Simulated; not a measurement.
# La2O3 (P-3m1): Ge_O, q = −2

Wanted: the geometry of Ge_O at charge −2 in La2O3 (P-3m1), and the states that it brings. We take a cell of 40 host atoms with 1 O taken out and 1 Ge put in.

Method: plane-wave PAW DFT, PBEsol; relaxation and single points of a defect supercell at fixed charge in a uniform background.

## (1) The structure

The cell holds 40 atoms: 16 La, 23 O and 1 Ge. Cell: a = 7.812 Å, b = 7.812 Å, c = 12.083 Å, α = 90.0°, β = 90.0°, γ = 120.0°. It derives from La2O3 (space group P-3m1). Nearest the centre at fractional (0.333, 0.667, 0.677): Ge18 at 0.00 Å, La37 at 2.35 Å, La7 at 2.35 Å, La17 at 2.35 Å, La16 at 2.42 Å, O39 at 2.86 Å, O9 at 2.86 Å, O19 at 2.86 Å. The cell carries charge −2.

Screening for the image-charge correction: ε∞ = (4.91, 4.91, 4.84), ε0 = (26.37, 26.37, 27.12), computed on the host (DFPT, PBEsol).

The cell's shortest repeat is 7.8 Å.

## (2) Relaxation, PBEsol

Each atom starts 0.05 Å or so off its site in a random direction: a symmetric start keeps its symmetry, and would miss off-centre moves and Jahn–Teller distortions. Forces are taken at one point at (¼, ¼, ¼). The cell holds 2 electrons more than the neutral one, with a uniform background that keeps it neutral on the whole.

File qm2.relax/input.yaml:

```yaml
crystal:
  lattice:
    - [7.81171717, -6.0e-08, 0.0]
    - [-3.90585854, 6.76514555, 0.0]
    - [0.0, 0.0, 12.08268204]
  atoms:
    - { symbol: La, position: [0.33333333, 0.16666667, 0.37730121] }
    - { symbol: La, position: [0.16666667, 0.33333333, 0.12269879] }
    - { symbol: O, position: [0.33333333, 0.16666667, 0.17701434] }
    - { symbol: O, position: [0.16666667, 0.33333333, 0.32298566] }
    - { symbol: O, position: [0.0, 0.0, 0.0] }
    - { symbol: La, position: [0.33333333, 0.16666667, 0.87730121] }
    - { symbol: La, position: [0.16666667, 0.33333333, 0.62269879] }
    - { symbol: O, position: [0.33333333, 0.16666667, 0.67701434] }
    - { symbol: O, position: [0.16666667, 0.33333333, 0.82298566] }
    - { symbol: O, position: [0.0, 0.0, 0.5] }
    - { symbol: La, position: [0.33333333, 0.66666667, 0.37730121] }
    - { symbol: La, position: [0.16666667, 0.83333333, 0.12269879] }
    - { symbol: O, position: [0.33333333, 0.66666667, 0.17701434] }
    - { symbol: O, position: [0.16666667, 0.83333333, 0.32298566] }
    - { symbol: O, position: [0.0, 0.5, 0.0] }
    - { symbol: La, position: [0.33333333, 0.66666667, 0.87730121] }
    - { symbol: La, position: [0.16666667, 0.83333333, 0.62269879] }
    - { symbol: Ge, position: [0.33333333, 0.66666667, 0.67701434] }
    - { symbol: O, position: [0.16666667, 0.83333333, 0.82298566] }
    - { symbol: O, position: [0.0, 0.5, 0.5] }
    - { symbol: La, position: [0.83333333, 0.16666667, 0.37730121] }
    - { symbol: La, position: [0.66666667, 0.33333333, 0.12269879] }
    - { symbol: O, position: [0.83333333, 0.16666667, 0.17701434] }
    - { symbol: O, position: [0.66666667, 0.33333333, 0.32298566] }
    - { symbol: O, position: [0.5, 0.0, 0.0] }
    - { symbol: La, position: [0.83333333, 0.16666667, 0.87730121] }
    - { symbol: La, position: [0.66666667, 0.33333333, 0.62269879] }
    - { symbol: O, position: [0.83333333, 0.16666667, 0.67701434] }
    - { symbol: O, position: [0.66666667, 0.33333333, 0.82298566] }
    - { symbol: O, position: [0.5, 0.0, 0.5] }
    - { symbol: La, position: [0.83333333, 0.66666667, 0.37730121] }
    - { symbol: La, position: [0.66666667, 0.83333333, 0.12269879] }
    - { symbol: O, position: [0.83333333, 0.66666667, 0.17701434] }
    - { symbol: O, position: [0.66666667, 0.83333333, 0.32298566] }
    - { symbol: O, position: [0.5, 0.5, 0.0] }
    - { symbol: La, position: [0.83333333, 0.66666667, 0.87730121] }
    - { symbol: La, position: [0.66666667, 0.83333333, 0.62269879] }
    - { symbol: O, position: [0.83333333, 0.66666667, 0.67701434] }
    - { symbol: O, position: [0.66666667, 0.83333333, 0.82298566] }
    - { symbol: O, position: [0.5, 0.5, 0.5] }
  host:
    repeats: [2, 2, 2]
    atoms:
      - { symbol: La, position: [0.66666667, 0.33333333, 0.75460243] }
      - { symbol: La, position: [0.33333333, 0.66666667, 0.24539757] }
      - { symbol: O, position: [0.66666667, 0.33333333, 0.35402868] }
      - { symbol: O, position: [0.33333333, 0.66666667, 0.64597132] }
      - { symbol: O, position: [0.0, 0.0, 0.0] }
total_charge: -2
basis:
  ecutwfc: 420
  xc_grid: 2
hamiltonian:
  xc: pbesol
kpoints:
  mp_grid: { grid: [1, 1, 1], shift: [0.25, 0.25, 0.25] }
scf:
  occupations: { method: fixed }
  max_iter: 80
output:
  forces: true
  charged_corrections:
    epsilon: [4.91, 4.91, 4.84]
    static_epsilon: [26.37, 26.37, 27.12]
    defect_position: [0.333333, 0.666667, 0.677055]
relax:
  f_tol: 0.01
  max_steps: 80
  random_displacement: { amplitude: 0.05, seed: 5625 }
checkpoint:
  write: "../qm2.relax.run"
  compress: false
  write_wavefunctions: true
  write_every: 100000
```

Launch:

```console
> dft run input.yaml --threads 2 --pin off --max-ram 3768MiB --backend cpu --events-out ev --progress --plain --runs-dir out
```

Numbers of over 12 decimals in the logs are rounded to 6 here.

Output:

```text
[... repeated set-up lines and file paths are left out, and long positions are rounded to six places ...]
Engine: dft, aarch64-unknown-linux-gnu
Pseudopotentials: kind: paw
Pseudopotential: La, paw, valence charge 11, recommended cutoff 420 eV (normal), La.paw
Pseudopotential: O, paw, valence charge 6, recommended cutoff 420 eV (normal), O.paw
Pseudopotential: Ge, paw, valence charge 14, recommended cutoff 420 eV (normal), Ge.paw
Functional definition: PBEsol
  exchange = pbesol_x
  correlation = pbesol_c
Crystal: 40 atoms, lattice volume = 638.538 Å³
Basis set: ecut = 420 eV, 12383 PW (Γ), exchange–correlation on 108×108×162 points (8 copies of the dense FFT grid, shifted against one another)
Bands: 205, of which v1, the nominal top of the filled ones, is band 165 counted from 1 (164 counted from 0)
Symmetry: 1 space group operations
k-points: 1
Non-local potential: La, projectors of the file, l = 0: 3, l = 1: 2, l = 2: 2, l = 3: 3
Non-local potential: O, projectors of the file, l = 0: 2, l = 1: 2, l = 2: 1
Non-local potential: Ge, projectors of the file, l = 0: 2, l = 1: 2, l = 2: 3, l = 3: 1
PAW form: soft (Blöchl's): semilocal exchange-correlation on the pseudo side does not see the compensation charge
PAW frozen core: La, regenerated for the run's functional, and the local potential with it (the file was generated under x = pbe(κ = 0.804, μ = 0.219515), c = pbe(β = 0.066725))
PAW frozen core: O, regenerated for the run's functional, and the local potential with it (the file was generated under x = pbe(κ = 0.804, μ = 0.219515), c = pbe(β = 0.066725))
PAW frozen core: Ge, regenerated for the run's functional, and the local potential with it (the file was generated under x = pbe(κ = 0.804, μ = 0.219515), c = pbe(β = 0.066725))
PAW one-centre angular grid: La, 590 points (default); XC on 64 Gauss nodes
PAW one-centre angular grid: O, 110 points (default); XC on 64 Gauss nodes
PAW one-centre angular grid: Ge, 590 points (default); XC on 64 Gauss nodes
Initial density: superposition of atomic densities (neutral atoms scaled as one to the charged cell's electrons: chi_scale 0, normalization atom), corrected by the library's trained network
Initial wavefunctions: pseudopotential atomic-orbital guess
Functional: x = pbesol(κ = 0.804, μ = 0.123457), c = pbesol(β = 0.046)
SCF iter   1: F=—  HF=-115776.326880 eV  |F-HF|=—  |Δ(HF+E_count)|=         —  Δρ=3.08e-2  dr2=7.14e0  ethr=1.77e-3  ⟨swp⟩=4.0  Hψ=752  notcnv=0  defer=37
preconditioner: auto → Resta (q_TF=auto, 2.444 Å⁻¹)  ε∞=5.0  [insulator: Δε(μ)=1.910 eV  Ē_g=12.717 eV  n_scr=146 (ndim 8)  ℏωp=25.4 eV  f_vac=0.018  ε∞_Penn≈5.0]
SCF iter   2: F=—  HF=-115774.939599 eV  |F-HF|=—  |Δ(HF+E_count)|=    1.39e0  Δρ=1.22e-2  dr2=1.01e0  ethr=1.77e-3  ⟨swp⟩=3.0  Hψ=368  notcnv=0  defer=36
SCF iter   3: F=—  HF=-115774.749914 eV  |F-HF|=—  |Δ(HF+E_count)|=   1.90e-1  Δρ=3.80e-3  dr2=2.06e-1  ethr=3.06e-4  ⟨swp⟩=3.0  Hψ=298  notcnv=0  defer=38
SCF iter   4: F=—  HF=-115774.704813 eV  |F-HF|=—  |Δ(HF+E_count)|=   4.51e-2  Δρ=1.59e-3  dr2=2.36e-2  ethr=6.23e-5  ⟨swp⟩=4.0  Hψ=331  notcnv=0  defer=38
SCF iter   5: F=—  HF=-115774.703448 eV  |F-HF|=—  |Δ(HF+E_count)|=   1.37e-3  Δρ=1.24e-3  dr2=9.32e-3  ethr=7.15e-6  ⟨swp⟩=3.0  Hψ=368  notcnv=0  defer=38
SCF iter   6: F=—  HF=-115774.702169 eV  |F-HF|=—  |Δ(HF+E_count)|=   1.28e-3  Δρ=2.05e-4  dr2=3.12e-4  ethr=2.83e-6  ⟨swp⟩=2.0  Hψ=297  notcnv=0  defer=38
SCF iter   7: F=—  HF=-115774.703199 eV  |F-HF|=—  |Δ(HF+E_count)|=   1.03e-3  Δρ=1.20e-4  dr2=1.01e-4  ethr=9.47e-8  ⟨swp⟩=2.0  Hψ=326  notcnv=0  defer=38
SCF iter   8: F=—  HF=-115774.703211 eV  |F-HF|=—  |Δ(HF+E_count)|=   1.17e-5  Δρ=6.49e-5  dr2=2.73e-5  ethr=3.07e-8  ⟨swp⟩=2.0  Hψ=313  notcnv=0  defer=38
SCF iter   9: F=-115774.703211 eV  HF=-115774.703211 eV  |F-HF|=3.67e-7  |Δ(HF+E_count)|=   1.25e-7  Δρ=1.72e-5  dr2=2.46e-6  ethr=7.58e-10  ⟨swp⟩=3.0  Hψ=827  notcnv=0
SCF 1 converged in 9 iterations: F = -115774.703211 eV  dr2 = 2.46e-6
  greatest PAW one-centre occupation: 0.999 electrons in one spin orbital (limit 2), on the Ge atom at site 17 (counted from 0), in its partial waves of l = 2
relax step   1: F+E_penalty+E_count = -115774.70321106 eV  Δ(F+E_penalty+E_count) = +0.000e0 eV  max|allowed force component| = 5.009e0 eV/Å  Δτ_max = 0.0000 Å  (9 SCF iters, dr2 threshold 2.50e-6 eV, accepted)
[... the SCF cycles and remarks between the steps are left out from here to the last step ...]
relax step   2: F+E_penalty+E_count = -115777.35057146 eV  Δ(F+E_penalty+E_count) = -2.647e0 eV  max|allowed force component| = 7.921e-1 eV/Å  Δτ_max = 0.1964 Å  (7 SCF iters, dr2 threshold 1.00e-4 eV, accepted)
relax step   3: F+E_penalty+E_count = -115778.05587140 eV  Δ(F+E_penalty+E_count) = -7.053e-1 eV  max|allowed force component| = 5.583e-1 eV/Å  Δτ_max = 0.1973 Å  (7 SCF iters, dr2 threshold 3.92e-5 eV, accepted)
relax step   4: F+E_penalty+E_count = -115778.20267257 eV  Δ(F+E_penalty+E_count) = -1.468e-1 eV  max|allowed force component| = 3.251e-1 eV/Å  Δτ_max = 0.0843 Å  (7 SCF iters, dr2 threshold 1.95e-5 eV, accepted)
relax step   5: F+E_penalty+E_count = -115778.26840277 eV  Δ(F+E_penalty+E_count) = -6.573e-2 eV  max|allowed force component| = 1.998e-1 eV/Å  Δτ_max = 0.0602 Å  (5 SCF iters, dr2 threshold 3.58e-5 eV, accepted)
relax step   6: F+E_penalty+E_count = -115778.34461742 eV  Δ(F+E_penalty+E_count) = -7.621e-2 eV  max|allowed force component| = 3.398e-1 eV/Å  Δτ_max = 0.1239 Å  (7 SCF iters, dr2 threshold 1.35e-5 eV, accepted)
relax step   7: F+E_penalty+E_count = -115778.39369908 eV  Δ(F+E_penalty+E_count) = -4.908e-2 eV  max|allowed force component| = 4.306e-1 eV/Å  Δτ_max = 0.0914 Å  (6 SCF iters, dr2 threshold 4.36e-5 eV, accepted)
relax step   8: F+E_penalty+E_count = -115778.43709938 eV  Δ(F+E_penalty+E_count) = -4.340e-2 eV  max|allowed force component| = 3.017e-1 eV/Å  Δτ_max = 0.1176 Å  (5 SCF iters, dr2 threshold 1.00e-4 eV, accepted)
relax step   9: F+E_penalty+E_count = -115778.49104714 eV  Δ(F+E_penalty+E_count) = -5.395e-2 eV  max|allowed force component| = 1.894e-1 eV/Å  Δτ_max = 0.1056 Å  (6 SCF iters, dr2 threshold 4.47e-5 eV, accepted)
relax step  10: F+E_penalty+E_count = -115778.52598657 eV  Δ(F+E_penalty+E_count) = -3.494e-2 eV  max|allowed force component| = 1.407e-1 eV/Å  Δτ_max = 0.0701 Å  (7 SCF iters, dr2 threshold 1.41e-5 eV, accepted)
relax step  11: F+E_penalty+E_count = -115778.54799253 eV  Δ(F+E_penalty+E_count) = -2.201e-2 eV  max|allowed force component| = 1.636e-1 eV/Å  Δτ_max = 0.0662 Å  (7 SCF iters, dr2 threshold 7.80e-6 eV, accepted)
[...]
SCF iter   3: F=—  HF=-115778.562232 eV  |F-HF|=—  |Δ(HF+E_count)|=   2.31e-7  Δρ=2.81e-5  dr2=4.47e-6  ethr=3.22e-9  ⟨swp⟩=2.0  Hψ=312  notcnv=0  defer=34
SCF iter   4: F=—  HF=-115778.562231 eV  |F-HF|=—  |Δ(HF+E_count)|=   6.94e-7  Δρ=5.76e-6  dr2=2.05e-7  ethr=1.35e-9  ⟨swp⟩=2.0  Hψ=299  notcnv=0  defer=34
SCF iter   5: F=-115778.562231 eV  HF=-115778.562231 eV  |F-HF|=2.81e-8  |Δ(HF+E_count)|=   7.16e-9  Δρ=2.57e-6  dr2=3.82e-8  ethr=3.03e-11  ⟨swp⟩=4.0  Hψ=702  notcnv=0
SCF 18 converged in 5 iterations: F = -115778.562231 eV  dr2 = 3.82e-8
relax step  18: F+E_penalty+E_count = -115778.56223082 eV  Δ(F+E_penalty+E_count) = -4.110e-5 eV  max|allowed force component| = 3.843e-3 eV/Å  Δτ_max = 0.0019 Å  (5 SCF iters, accepted)
NSCF: frozen V_eff on 1 k-points
the band table was solved once a step of the walk had ended and its energy, with any forces and stress, was formed, with the checks that follow a solve (1163 applications of the Hamiltonian). They found nothing against the state; [...]
SCF converged after 5 iterations
Free energy (F): -115778.562231 eV
Harris-Foulkes:  -115778.562231 eV  (|F-HF|=2.81e-8)
Internal energy: -115778.562231 eV  (E = F + TS)
E sigma→0 (E₀):  -115778.562231 eV
Fermi energy:    12.299676 eV
--- Per-component energies (eV) ---
  E_band       = 6.866202
  E_kinetic    = 7300.045018
  E_local      = -14048.144421  (includes V_loc(G=0)·N_el)
  E_nonlocal   = 3107.455642
  E_hartree    = 5240.290068
  E_xc         = -4021.825664
  E_vxc        = -4646.305452  (∫ρ·V_xc dr)
  E_paw        = -90754.766718  (= ΣΔE_a)
  E_vpaw       = -2186.820513  (= ΣTr[D̂ρ^β])
  E_aug_tail   = 0.056078  (compensation charges beyond the density's cutoff)
  E_ewald      = -22606.113944
  E_core_change = 4.441709  (= ΣΔE_core)
  E_smearing   = -0.000000  (= −TS)
  E_closure    = -0.000000  (closes the sum)
  E_deformation_potential = -42.914006  (in the stress; not in F)
  Σ components = -115778.562231   (vs F -115778.562231, Δ=0.00e0)
--- Forces (eV/Å), atoms counted from 1 ---
  atom   1  La     0.00026369    -0.00115352    -0.00145474
  atom   2  La    -0.00064321     0.00170205     0.00127728
  atom   3  O      0.00106110     0.00057851    -0.00020983
  atom   4  O      0.00068312     0.00368401    -0.00113663
  atom   5  O     -0.00016969     0.00034194    -0.00147399
  atom   6  La    -0.00007376    -0.00028118     0.00319605
  atom   7  La     0.00083979    -0.00287460    -0.00209211
  atom   8  O      0.00023564    -0.00018207    -0.00305415
  atom   9  O     -0.00050036    -0.00040781     0.00154159
  atom  10  O     -0.00189212     0.00124069     0.00212878
  atom  11  La     0.00139346    -0.00057550    -0.00374392
  atom  12  La     0.00132222    -0.00098084     0.00074732
  atom  13  O      0.00033221    -0.00067659     0.00009508
  atom  14  O      0.00129484    -0.00069149     0.00058758
  atom  15  O     -0.00053262     0.00059684    -0.00226121
  atom  16  La     0.00099376    -0.00036701     0.00271516
  atom  17  La    -0.00106423     0.00044800    -0.00096274
  atom  18  Ge     0.00081008     0.00190154    -0.00080078
  atom  19  O     -0.00182238     0.00116991     0.00020470
  atom  20  O      0.00037556    -0.00002596     0.00184959
  atom  21  La     0.00040762    -0.00061297     0.00155424
  atom  22  La     0.00125456    -0.00032638    -0.00032318
  atom  23  O     -0.00140691     0.00111175     0.00029615
  atom  24  O     -0.00131699     0.00086014     0.00197788
  atom  25  O     -0.00123086    -0.00004312    -0.00184948
  atom  26  La     0.00235725    -0.00166270     0.00106936
  atom  27  La    -0.00138378     0.00086389     0.00184420
  atom  28  O     -0.00079808     0.00064267     0.00083575
  atom  29  O     -0.00028610    -0.00022765    -0.00279661
  atom  30  O      0.00047140    -0.00017117     0.00200463
  atom  31  La     0.00128603     0.00074877    -0.00123615
  atom  32  La    -0.00128727    -0.00042161     0.00055608
  atom  33  O      0.00021716    -0.00122799    -0.00015577
  atom  34  O     -0.00277495    -0.00286252    -0.00095071
  atom  35  O      0.00084561    -0.00075442    -0.00185381
  atom  36  La     0.00059837     0.00028685     0.00384393
  atom  37  La     0.00124691    -0.00069615    -0.00161257
  atom  38  O      0.00046142    -0.00062748    -0.00289143
  atom  39  O     -0.00028846     0.00134901     0.00098871
  atom  40  O     -0.00123425     0.00030682     0.00157954
  max |Σ_I F_I| component: 4.58e-5 eV/Å
--- Charged-cell corrections in eV (Makov–Payne, q = -2.000 e, ε = [26.370, 26.370, 27.120]) ---
  F (periodic)     = -115778.562231  (uncorrected; the corrections below are reported, never added to it)
  E_corr1          = +0.326583  (monopole, q²α_M/2ε̄L, of the cell on which ε is isotropic)
  F Makov-Payne    = -115778.235648  (F + E_corr1; no measured alignment; for a localised charge, not one spread in a band: unchecked)
  no potential alignment in this run, which stands beside a crystal: run the host's input off dft write-host-input, and read the two finished runs by dft place-levels (neither reads a slab, a wire or a sheet, whose cell leaves a vacuum)
--- Band table (eV) ---
  k-point 0: bands = ["-19.5367", "-19.4792", "-19.4407", "-19.4206", [... 197 left out ...] "15.4982", "15.5129", "15.5204", "15.5302"]
--- Relaxed structure (18 steps of the walk, 18 accepted, 0 SCFs on fresh bases) ---
  F+E_penalty+E_count = -115778.56223082 eV   max|allowed force component| = 3.843e-3 eV/Å
  atoms:
    - { symbol: La, position: [0.343119, 0.168858, 0.372858] }
    - { symbol: La, position: [0.167768, 0.336778, 0.122684] }
    - { symbol: O, position: [0.332275, 0.165981, 0.170862] }
    - { symbol: O, position: [0.164319, 0.337940, 0.321016] }
    - { symbol: O, position: [0.006386, -0.005549, 0.003812] }
    - { symbol: La, position: [0.327034, 0.159586, 0.883367] }
    - { symbol: La, position: [0.116480, 0.272912, 0.638084] }
    - { symbol: O, position: [0.327390, 0.155455, 0.685214] }
    - { symbol: O, position: [0.148851, 0.319613, 0.835194] }
    - { symbol: O, position: [0.000908, 0.000507, 0.490101] }
    - { symbol: La, position: [0.340431, 0.660695, 0.384118] }
    - { symbol: La, position: [0.168915, 0.832066, 0.123726] }
    - { symbol: O, position: [0.336380, 0.664513, 0.175274] }
    - { symbol: O, position: [0.172803, 0.828447, 0.322381] }
    - { symbol: O, position: [0.005004, 0.507991, 0.002936] }
    - { symbol: La, position: [0.339168, 0.661999, 0.881983] }
    - { symbol: La, position: [0.160165, 0.840633, 0.621484] }
    - { symbol: Ge, position: [0.363678, 0.637393, 0.642679] }
    - { symbol: O, position: [0.170995, 0.830344, 0.827601] }
    - { symbol: O, position: [-0.050162, 0.479391, 0.489328] }
    - { symbol: La, position: [0.828173, 0.172891, 0.373743] }
    - { symbol: La, position: [0.663428, 0.337655, 0.115244] }
    - { symbol: O, position: [0.834554, 0.166472, 0.165587] }
    - { symbol: O, position: [0.669369, 0.332015, 0.301550] }
    - { symbol: O, position: [0.492857, -0.004112, 0.002942] }
    - { symbol: La, position: [0.825166, 0.175827, 0.892118] }
    - { symbol: La, position: [0.650889, 0.350170, 0.622187] }
    - { symbol: O, position: [0.812203, 0.188754, 0.696212] }
    - { symbol: O, position: [0.657698, 0.343416, 0.842371] }
    - { symbol: O, position: [0.521869, 0.051188, 0.489233] }
    - { symbol: La, position: [0.832380, 0.658011, 0.372815] }
    - { symbol: La, position: [0.664214, 0.833185, 0.122721] }
    - { symbol: O, position: [0.835040, 0.668717, 0.170904] }
    - { symbol: O, position: [0.663092, 0.836888, 0.321054] }
    - { symbol: O, position: [0.495414, 0.506242, 0.005102] }
    - { symbol: La, position: [0.841466, 0.674171, 0.883337] }
    - { symbol: La, position: [0.728127, 0.884596, 0.637868] }
    - { symbol: O, position: [0.845496, 0.673590, 0.685240] }
    - { symbol: O, position: [0.681560, 0.852297, 0.834992] }
    - { symbol: O, position: [0.528390, 0.472919, 0.467848] }
```

Wall time 3.5 min (2 threads of Arm Neoverse V2, shared host); peak memory 1.1 GiB.

[end of part 1 of 2]

[Logs are printed without paths, hosts, clocks, repeated set-up lines and the standing remarks that a program may print on its own settings, such as how far it seeks lower states.]

[Hosts, paths, dates, database ids (printed as entryN), source tags and the programs' standing remarks are cut or masked in the printed files.]

[A defect's name tells the site on which it was built; relaxed atoms can leave that site.]

[For some hosts the program warned that the k-mesh of the response run may be too coarse for force constants and the static dielectric constant; such warnings are not shown here.]
